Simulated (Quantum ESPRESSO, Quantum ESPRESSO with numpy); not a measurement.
## Li2O: Seebeck coefficient, 600 K against p-type doping, fitted and tested on a withheld row

System: Li2O, 2 Li and 1 O in the cell, space group Fm-3m. Cell as run: a = 3.260, b = 3.260, c = 3.260 Å, angles 60.0, 60.0, 60.0°, 3 atoms. From the study “Carriers in Li2O”.

Method: DFT PBE, scalar-relativistic, plane waves, PseudoDojo norm-conserving pseudopotentials, table sr-pbe-0.4.1-standard (Quantum ESPRESSO 7.5). Settings shared by all rows: cutoff 84 Ry. Semilocal functionals usually give gaps that are too small, and light masses that are too light along with them. Without spin–orbit coupling the valence top is threefold; the coupling would split off one band and change the heavy-hole masses.

Mean of the diagonal.

The table, with one value held back:

| p-type doping (cm⁻³) | Seebeck coefficient, 600 K (μV/K) |
| --- | --- |
| 1.000e17 | 1023.1 |
| 1.000e18 | 824.7 |
| 3.000e18 | 730.1 |
| 1.000e19 | 626.4 |
| 3.000e19 | 531.8 |
| 1.000e20 | 428.5 |
| 3.000e20 | 335.0 |
| 1.000e21 | ? |

Q: Fit the rows given and predict the Seebeck coefficient, 600 K at p-type doping = 1.000e21 cm⁻³.

**Law.** For a non-degenerate semiconductor the Seebeck coefficient moves by (k/e) ln 10 = 198 μV/K for each decade of carriers, a straight line in log10 n. Only rows with |S| over 200 μV/K (a picked bound, near the onset of degeneracy) and past any maximum of |S| are used. In symbols, S = c0 + c1 log10 n, with Seebeck coefficient, 600 K in μV/K.

**Fit.** Least squares on 7 rows: the means are 18.9187 for log10 n and 642.8 for the value; the sums about the means are Sxx = 8.63634 and Sxy = -1710.03. So c1 = Sxy/Sxx = -198.004 and c0 = 642.8 − c1 × 18.9187 = 4388.77.

| p-type doping (cm⁻³) | log10 n | computed | fit | computed − fit |
| --- | --- | --- | --- | --- |
| 1.000e17 | 17 | 1023.1 | 1022.70 | 0.40 |
| 1.000e18 | 18 | 824.7 | 824.70 | 0.00 |
| 3.000e18 | 18.477 | 730.1 | 730.25 | -0.15 |
| 1.000e19 | 19 | 626.4 | 626.69 | -0.29 |
| 3.000e19 | 19.477 | 531.8 | 532.25 | -0.45 |
| 1.000e20 | 20 | 428.5 | 428.69 | -0.19 |
| 3.000e20 | 20.477 | 335.0 | 334.24 | 0.76 |

The slope is -198 μV/K a decade, 100 % of the non-degenerate 198.

**Prediction.** At p-type doping = 1.000e21 cm⁻³, log10 n = 21, so the law predicts 230.69 μV/K. The computed value is 235.5 μV/K, 4.81 above the prediction (2.1 % of it). The row lies beyond the fitted rows, so this is an extrapolation. The miss is 12 times the rms residual of the fit, 0.39.

Wall times in the study that this comes from, which may hold more runs than are used here (Quantum ESPRESSO's pw.x, PBE, Li2O, 3 atoms, cutoff 84 Ry), all on 4 MPI ranks of Intel Xeon 6975P-C (Granite Rapids), shared host:

| run | k-mesh | dense mesh | wall time |
| --- | --- | --- | --- |
| SCF | 6×6×6 | – | 1.7 s |
| SCF | 8×8×8 | – | 2.6 s |
| states at fixed density | 22×22×22 | 22×22×22 | 9.4 s |
| bands at fixed density | – | – | 5.1 s |

Each time is that of one step. Some steps read the files of earlier runs, which need not all be listed here.

[Hosts, paths, dates, database ids (printed as entryN), source tags and the programs' standing remarks are cut or masked in the printed files.]
